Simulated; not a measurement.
**The (001) face of hcp Mg (6-atom slab): surface electronic structure**

Wanted: the bands by layer, the work function or ionisation potential, and valence spectra of the (001) face of hcp Mg (6-atom slab).

From the literature, measured:
- Work function, clean Mg(0001) work function: 3.84 eV (clean Mg surface, quoted literature value; literature value quoted for comparison; surface orientation of the measured sample not stated explicitly). Quoted in “O adsorption and incipient oxidation of the Mg(0001) surface”, 2003, arxiv:cond-mat/0307038.
- Relaxation, expansion of first interlayer distance relative to bulk spacing: 1.7 % (clean Mg(0001), quoted literature value; literature value quoted for comparison; temperature not stated). Quoted in “O adsorption and incipient oxidation of the Mg(0001) surface”, 2003, arxiv:cond-mat/0307038.

Program: an electronic-structure code. Level of theory: DFT, PBEsol, plane-wave PAW, default files, scalar-relativistic. Results are calculated unless marked as measured.

Report form: the programs' logs are mostly left out.

**1. The structure**

Symmetry: P6_3/mmc, No. 194, hexagonal system. The conventional cell has a = 3.209 Å, b = 3.209 Å, c = 5.210 Å, α = 90.00°, β = 90.00°, γ = 120.00°. Nearest to Mg lie 12 Mg at 3.20 to 3.21 Å.

**2. The crystal that the slab is cut from**

The crystal itself, as given and without relaxation, is the reference for what the surface changes.

Contents of input.yaml:

```yaml
crystal:
  lattice:
    - [3.2093, 0.0, 0.0]
    - [-1.60465, 2.7793353284, 0.0]
    - [0.0, 0.0, 5.2103]
  atoms:
    - { symbol: Mg, position: [0.6666666667, 0.3333333333, 0.75] }
    - { symbol: Mg, position: [0.3333333333, 0.6666666667, 0.25] }
kpoints:
  mp_grid: { grid: [18, 18, 8] }
scf:
  occupations: { method: fermi_dirac, width: 0.05 }
  n_extra_bands: 12
hamiltonian:
  xc: pbesol
  pseudopotentials: { kind: paw }
output:
  forces: true
  stress: true
  efg: { contact_densities: true }
  dos:
    projected: true
    de: 0.05
    e_range: [-30, 12]
    nscf_kmesh: { grid: [18, 18, 12] }
```

On the command line:

```sh
$ dft run input.yaml --threads 4 --pin off --max-ram 10240MiB --backend cpu --events-out ev --progress --plain --runs-dir out
```

Elapsed: 3.8 s, on 4 threads of Arm Neoverse V1, shared host; peak memory 0.43 GiB.

Numbers from this step:

| Quantity | Value |
| --- | --- |
| free energy | -3824.1007 eV |
| energy at zero smearing | -3824.0970 eV |
| smearing term TS | 0.007494 eV |
| Fermi energy | 5.511 eV |
| symmetry operations | 24 |
| pressure | -1.122 GPa |
| zero of energy | Fermi level |
| share of occupied states in no projected shell | 0.2748 of the occupied states in the window |
| DOS at the Fermi level | 0.7794 states/eV/cell |

* holds the states left over by the projection beside any projected weight of its own. Table of DOS by E, zero at the Fermi level; read off at these points; values in states/eV/cell:

```csv
E (eV),total,Mg 3s,Mg 3p*
-7.00,0,0,0
-6.50,0.182,0.181,1.6e-4
-6.00,0.289,0.289,7.2e-4
-5.50,0.369,0.367,0.00216
-5.00,0.436,0.431,0.00530
-4.50,0.496,0.485,0.0116
-4.00,0.552,0.528,0.0233
-3.50,0.602,0.558,0.0436
-3.00,0.652,0.574,0.0776
-2.50,0.719,0.583,0.136
-2.42,0.738,0.589,0.149
-2.00,0.751,0.533,0.218
-1.50,0.836,0.476,0.360
-1.12,0.964,0.419,0.545
-1.00,0.930,0.376,0.554
-0.50,0.777,0.263,0.514
0.00,0.783,0.281,0.503
0.50,0.867,0.328,0.539
0.68,1.08,0.354,0.727
1.00,1.06,0.260,0.796
1.50,0.916,0.155,0.761
2.00,1.02,0.200,0.824
2.50,1.07,0.169,0.898
2.78,1.14,0.153,0.986
3.00,1.05,0.141,0.912
3.50,1.20,0.142,1.06
4.00,1.07,0.0773,0.988
4.50,1.14,0.0643,1.07
5.00,1.08,0.0554,1.03
5.50,1.20,0.0804,1.12
6.00,1.21,0.0749,1.13
6.50,1.29,0.0648,1.23
7.00,1.36,0.0486,1.32
7.50,1.29,0.0340,1.26
8.00,1.34,0.0261,1.31
8.50,1.37,0.0259,1.34
9.00,1.42,0.0265,1.40
9.50,1.44,0.0228,1.41
10.00,1.48,0.0163,1.46
10.50,1.41,0.0112,1.40
10.88,1.57,0.0111,1.56
11.00,1.51,0.00963,1.50
11.50,1.25,0.00835,1.25
```

This run's widths, added to any smearing of the DOS itself: Gaussian 0.45 eV, Lorentzian 0.1 eV. Table of intensity by binding energy, zero at the Fermi level; values in % of the maximum within 13 eV:

```csv
binding energy (eV),21.2 eV,150 eV,1486.7 eV,5950 eV,9251.7 eV
-1.0,1.02,1.21,0.960,0.930,0.927
-0.5,2.74,3.44,2.52,2.41,2.40
0.0,28.4,37.6,25.4,23.9,23.8
0.5,55.2,72.9,49.6,46.8,46.5
1.0,73.9,90.8,68.4,65.7,65.4
1.5,86.1,96.0,82.8,81.2,81.0
2.0,94.1,97.5,92.8,92.2,92.1
2.5,100.0,99.3,99.9,99.9,99.9
3.0,98.3,95.2,99.1,99.4,99.4
3.5,95.0,90.7,96.2,96.7,96.8
4.0,89.5,84.6,90.8,91.5,91.5
4.5,82.0,77.0,83.4,84.0,84.1
5.0,72.9,68.2,74.2,74.8,74.8
5.5,61.9,57.9,63.1,63.6,63.7
6.0,48.5,45.2,49.4,49.8,49.8
6.5,29.2,27.3,29.8,30.0,30.0
7.0,5.52,5.17,5.61,5.66,5.66
7.5,1.07,1.01,1.08,1.09,1.09
8.0,0.632,0.607,0.638,0.641,0.641
```

Maxima picked by a test of local sharpness, so broad peaks and shoulders can be missing; peaks within 0.45 eV of a curve's cut are left out. Valence peaks, by row:

```csv
photon energy (eV),binding energy (eV),height (% of the maximum within 13 eV),main shell,its share (%)
21.2,2.5,100,Mg 3s,96.97
150,2.35,100,Mg 3s,89.58
150,1.35,96.37,Mg 3s,72.6
1487,2.55,100,Mg 3s,98.9
5950,2.55,100,Mg 3s,99.76
9252,2.55,100,Mg 3s,99.86
```

Recipe: projected DOS times atomic cross section and asymmetry factor (linear light, 30° from the polarisation), occupied states only, Fermi edge at 300 K, a Lorentzian width of 0.1 eV growing by 0 eV per eV of binding energy, and a resolution of 0.45 eV. Curves are cut 10 eV under the photon energy, above any shell that the free atom's threshold puts out of reach, or at the lower edge of the window: 8.3 eV at 21.2 eV, 8.3 eV at 150 eV, 8.3 eV at 1486.7 eV, 8.3 eV at 5950 eV and 8.3 eV at 9251.7 eV. Matrix elements of the solid and inelastic losses aren't modelled, nor non-dipole terms, which matter above 3 keV.

Share of each shell in the spectrum's area (%), by photon energy:

```csv
shell,21.2 eV,150 eV,1486.7 eV,5950 eV,9251.7 eV
Mg 3s,95.4,86.7,98.2,99.6,99.8
Mg 3p*,4.6,13.3,1.8,0.4,0.2
```

Cross sections used, in Mb an electron:

```csv
shell,21.2 eV,150 eV,1486.7 eV,5950 eV,9251.7 eV
Mg 3s,0.12,0.016,1.8e-4,4.8e-6,1.4e-6
Mg 3p*,0.039,0.0072,1.3e-5,9.1e-8,1.7e-8
```

At the Fermi level the DOS is 0.78 states/eV a cell.

**3. Relaxation**

System of this step: Mg. The cell holds 6 atoms: 6 Mg. Its edges and angles: a = 3.209 Å, b = 3.209 Å, c = 29.026 Å, α = 90.0°, β = 90.0°, γ = 120.0°. It derives from Mg. How the cell was made: stoichiometric; both faces alike. Regions: L1, 1 atom (1 Mg); L2, 1 atom (1 Mg); L3, 1 atom (1 Mg); rest, 3 atoms (3 Mg). Vacuum lies along c.

Levels and vacuum steps follow bond lengths, so the atoms are relaxed first. 2 atoms are held to stand for the bulk.

Contents of input.yaml:

```yaml
crystal:
  lattice:
    - [3.2093, 0.0, 0.0]
    - [-1.60465, 2.7793353284, 0.0]
    - [0.0, 0.0, 29.02575]
  atoms:
    - { symbol: Mg, position: [0.333333333, 0.666666667, 0.72438266] }
    - { symbol: Mg, position: [0.666666667, 0.333333333, 0.634629596] }
    - { symbol: Mg, position: [0.333333333, 0.666666667, 0.544876532] }
    - { symbol: Mg, position: [0.666666667, 0.333333333, 0.455123468] }
    - { symbol: Mg, position: [0.333333333, 0.666666667, 0.365370404] }
    - { symbol: Mg, position: [0.666666667, 0.333333333, 0.27561734] }
kpoints:
  mp_grid: { grid: [12, 12, 1] }
scf:
  occupations: { method: fermi_dirac, width: 0.05 }
  n_extra_bands: 8
hamiltonian:
  xc: pbesol
  pseudopotentials: { kind: paw }
output:
  forces: true
  write_potential: true
  volumetric_format: []
relax:
  f_tol: 0.03
  max_steps: 45
  constraints: [{ sites: [2, 3] }]
```

Run time: 4.4 s. Hardware: 4 threads; peak memory 0.6 GiB.

The steps of the relaxation:

```csv
step,energy less that of the first step (eV),largest force component (eV/Å)
1,0.0000,0.0673
2,-0.0058,0.0138
```

Forces are held to the 12 operations that the run works with; a distortion that breaks them can't arise in this run.

The atoms that moved most (Å):

```csv
atom,dx,dy,dz,length
Mg1,0.000,0.000,-0.062,0.062
Mg6,0.000,0.000,0.062,0.062
Mg2,0.000,0.000,-0.056,0.056
Mg5,0.000,0.000,0.056,0.056
```

Final coordinates:

```xyz
6
Lattice="3.2093 0.0000 0.0000 -1.6047 2.7793 0.0000 0.0000 0.0000 29.0257" Properties=species:S:1:pos:R:3
Mg    0.0000    1.8529   20.9636
Mg    1.6047    0.9264   18.3650
Mg    0.0000    1.8529   15.8154
Mg    1.6047    0.9264   13.2103
Mg    0.0000    1.8529   10.6608
Mg    1.6047    0.9264    8.0621
```

Numbers from this step:

- free energy: -11471.5939 eV
- energy at zero smearing: -11471.5787 eV
- smearing term TS: 0.03029 eV
- Fermi energy: 1.259 eV
- symmetry operations: 12
- work function, upper face: 3.767 eV
- work function, lower face: 3.767 eV

The relaxation ends 1.0 meV an atom lower, with a largest force component of 0.014 eV/Å on the free atoms.

**4. Layer-resolved bands, DOS and potential**

The main run: bands along the zone's path, each state's share in the top and middle regions, the DOS and the planar potential.

Contents of input.yaml:

```yaml
crystal:
  lattice:
    - [3.2093, 0.0, 0.0]
    - [-1.60465, 2.7793353284, 0.0]
    - [0.0, 0.0, 29.02575]
  atoms:
    - { symbol: Mg, position: [0.3333333333, 0.6666666667, 0.7222416311] }
    - { symbol: Mg, position: [0.6666666667, 0.3333333333, 0.6327124032] }
    - { symbol: Mg, position: [0.3333333333, 0.6666666667, 0.544876532] }
    - { symbol: Mg, position: [0.6666666667, 0.3333333333, 0.455123468] }
    - { symbol: Mg, position: [0.3333333333, 0.6666666667, 0.3672875968] }
    - { symbol: Mg, position: [0.6666666667, 0.3333333333, 0.2777583689] }
kpoints:
  mp_grid: { grid: [12, 12, 1] }
scf:
  occupations: { method: fermi_dirac, width: 0.05 }
  n_extra_bands: 9
hamiltonian:
  xc: pbesol
  pseudopotentials: { kind: paw }
output:
  forces: true
  write_potential: true
  volumetric_format: []
  efg: { contact_densities: true }
  dos:
    projected: true
    de: 0.05
    e_range: [-30, 12]
    method: { smearing: { sigma: 0.15, scheme: gaussian } }
  eigenstates:
    kpoints:
      - [0.33333333, 0.33333333, 0.0]
      - [0.31666667, 0.31666667, 0.0]
      - [0.3, 0.3, 0.0]
      - [0.28333333, 0.28333333, 0.0]
      - [0.26666667, 0.26666667, 0.0]
      - [0.25, 0.25, 0.0]
      # [... 40 more points ...]
      - [0.36666667, 0.26666667, 0.0]
      - [0.35, 0.3, 0.0]
    e_range: [-8.0, 4.0]
    unfold:
      supercell_matrix: [[1, 0, 0], [0, 1, 0], [0, 0, 1]]
      layers:
        axis: 3
        edges: [0.13995, 0.322523, 0.455235, 0.544765, 0.677476, 0.86005]
```

It took 6.6 s on 4 threads; peak memory 0.66 GiB; 25 s of CPU time.

This step gave:

| Item | Value |
| --- | --- |
| share of occupied states in no projected shell | 0.2694 of the occupied states in the window |
| DOS at the Fermi level | 3.553 states/eV/cell |

A(k,E), total over k along the path and E. Zero: Fermi level.

Ten even steps from '_' (0.0 eV⁻¹) to '@' (6.1 eV⁻¹), each cell a mean:
```
--==--****::____..::..______..::..____--....::--==++==::====
**--++%%--__::______..::::::..______..--------....__..::==++
::==**==::____::..________________::....------....::==**::::
--====..__..____..::..______..::::____..==--::==++==::::**--
****++::......______..::::::::________....----::....--++==**
%%##::..........__________________..::__::::--==++++--..++##
@@--....__..__..::______________::..__::..--::......::++++@@
::::::....__::..__::::......::::..__::____::====++++++++##--
__--........__::..____......______::____....======++##**::__
__::::........__..::..________::::____::....::**##**==..____
____::::::__....____::::::::::..____::__..::::::..__________
____..::::::__....______________..::__....::--______________
______::::..::__..::..______..::..__....::--..______________
______..--::..::____..::::::..____::..::::::________________
________..::::..::..__________..::..::::::__________________
__________::::::....::::::::::::..::::--____________________
____________::::::::..__..____::::::--..____________________
______________----..::::::::::..::--..______________________
________________::--::::..::::----..________________________
__________________..----------::____________________________
________________________..__________________________________
____________________________________________________________
```
Columns: k along the path (Å⁻¹) from 0 to 3.09; rows upwards: E (eV) from -7.7 to 2.65.

A(k,E), top over k along the path and E. Zero: Fermi level.

Values in eV⁻¹, 12 rows by 16 columns, each cell a mean:
```
0.53 0.76 0.36 0.18 0.15 0.29 0.28 0.29 0.25 0.10 0.32 0.36 0.39 0.43 0.27 0.56
0.50 0.46 0.20 0.10 0.23 0.08 0.06 0.06 0.17 0.20 0.21 0.48 0.33 0.38 0.46 0.42
0.79 0.29 0.18 0.19 0.05 0.21 0.25 0.24 0.11 0.09 0.20 0.36 0.34 0.35 0.46 0.76
0.44 0.22 0.16 0.18 0.23 0.08 0.04 0.04 0.17 0.20 0.20 0.23 0.39 0.35 0.53 0.57
0.12 0.27 0.17 0.15 0.17 0.20 0.24 0.23 0.14 0.21 0.14 0.24 0.61 0.64 0.39 0.09
0.02 0.24 0.22 0.19 0.12 0.23 0.22 0.22 0.19 0.12 0.18 0.27 0.23 0.15 0.04 0.01
0.01 0.10 0.28 0.19 0.21 0.11 0.05 0.06 0.18 0.17 0.25 0.23 0.03 0.01 0.01 0.01
0.00 0.01 0.19 0.26 0.21 0.16 0.21 0.20 0.15 0.26 0.26 0.09 0.01 0.01 0.00 0.00
0.00 0.00 0.04 0.24 0.26 0.26 0.25 0.26 0.26 0.26 0.13 0.01 0.00 0.00 0.00 0.00
0.00 0.00 0.01 0.06 0.22 0.28 0.26 0.26 0.27 0.15 0.02 0.00 0.00 0.00 0.00 0.00
0.00 0.00 0.00 0.01 0.04 0.16 0.20 0.19 0.09 0.01 0.00 0.00 0.00 0.00 0.00 0.00
0.00 0.00 0.00 0.00 0.01 0.01 0.02 0.02 0.01 0.00 0.00 0.00 0.00 0.00 0.00 0.00
```
Columns: k along the path (Å⁻¹) from 0 to 3.09; rows upwards: E (eV) from -7.7 to 2.65.

A(k,E), middle over k along the path and E. Zero: Fermi level.

Ten even steps from '_' (0.00 eV⁻¹) to '@' (1.28 eV⁻¹), each cell a mean:
```
::::::==++::__________________________::........::::--::==--
==::==**--__..______________________..::::..::..______::====
..====--..____....________________..__..::::::....::==++....
..----..__..____....__________....______--::..==++==::..--..
++--++..____________..........________..__::::..____..::====
++**::__..____..____________________..__..::--::::::....++++
@@--__..__..____..______________....__..__--....____::++--%%
::::..__..__..____....______....____..____..----==++==::**==
__::..__....__..________..________..____..__----::::--##::__
__::::..__....____..__________....____::____::++**##++..____
____::::..__....____..........______::____::..--::..________
____::..::____....______________..::____....::______________
______::....____..::..______..::..______::::..______________
______..::::..______..::::::..________::..::________________
________::..::..____________________::..::__________________
__________::..::..________________::..::..__________________
____________::..::::..________::::..::..____________________
____________..--....::------::..__::..______________________
________________--::__________..--..________________________
__________________::----------::____________________________
________________________....________________________________
____________________________________________________________
```
Columns: k along the path (Å⁻¹) from 0 to 3.09; rows upwards: E (eV) from -7.7 to 2.65.

Peaks of A(k,E) at the labelled points: for each region the eleven nearest the zero at most, each over 6 % of that point's highest, and the highest may be left out; weight and spread sum the levels within three half widths or 0.3 eV, so near peaks share levels. Peaks of the spectral function, the first 40 of 67 rows:

```csv
point,weight on,E (eV),A (1/eV),weight near the peak,rms spread of levels (eV)
K,total,-0.48,10.39,3,0.006
K,total,-0.14,10.59,3,0.008
K,total,0.42,8.946,3,0.038
K,total,1.26,3.593,1,0
K,total,1.88,6.737,2,0
K,total,2.34,3.789,1,0
K,top,-0.46,0.517,0.123,0.006
K,top,-0.14,1.231,0.351,0.008
K,top,0.42,2.463,0.841,0.037
K,top,1.26,0.873,0.25,0
K,top,1.88,1.204,0.354,0
K,top,2.34,0.758,0.204,0
K,middle,-0.48,2.869,0.884,0.006
K,middle,-0.16,0.847,0.177,0.006
K,middle,0.44,1.556,0.545,0.04
K,middle,1.26,0.328,0.081,0
K,middle,1.88,0.934,0.273,0
K,middle,2.34,0.696,0.185,0
Γ,total,-6.74,3.417,1,0
Γ,total,-6.34,3.448,1,0
Γ,total,-5.68,3.331,1,0
Γ,total,-4.82,3.276,1,0
Γ,total,-3.66,3.22,1,0
Γ,total,-2.32,3.224,1,0
Γ,total,-1.12,3.231,1,0
Γ,total,0.6,3.21,1,0
Γ,total,2.06,3.241,1,0
Γ,top,-6.74,0.181,0.045,0
Γ,top,-6.34,0.482,0.143,0
Γ,top,-5.68,0.747,0.227,0
Γ,top,-4.82,0.777,0.239,0
Γ,top,-3.66,0.649,0.201,0
Γ,top,-2.32,0.698,0.217,0
Γ,top,-1.12,0.746,0.231,0
Γ,top,0.6,0.784,0.244,0
Γ,top,2.06,0.907,0.281,0
Γ,middle,-6.74,0.958,0.297,0
Γ,middle,-6.36,0.149,0.022,0
Γ,middle,-5.68,0.827,0.256,0
Γ,middle,-4.82,0.24,0.069,0
```

(Part 1 of 2 ends here.)

[Logs are printed without paths, hosts, clocks, repeated set-up lines and the standing remarks that a program may print on its own settings, such as how far it seeks lower states.]

[Hosts, paths, dates, database ids (printed as entryN), source tags and the programs' standing remarks are cut or masked in the printed files.]

[Maps of the electrostatic potential energy from the program leave out the sawtooth potential of an applied field or a dipole correction, so their vacuum need not be flat; work functions include it.]
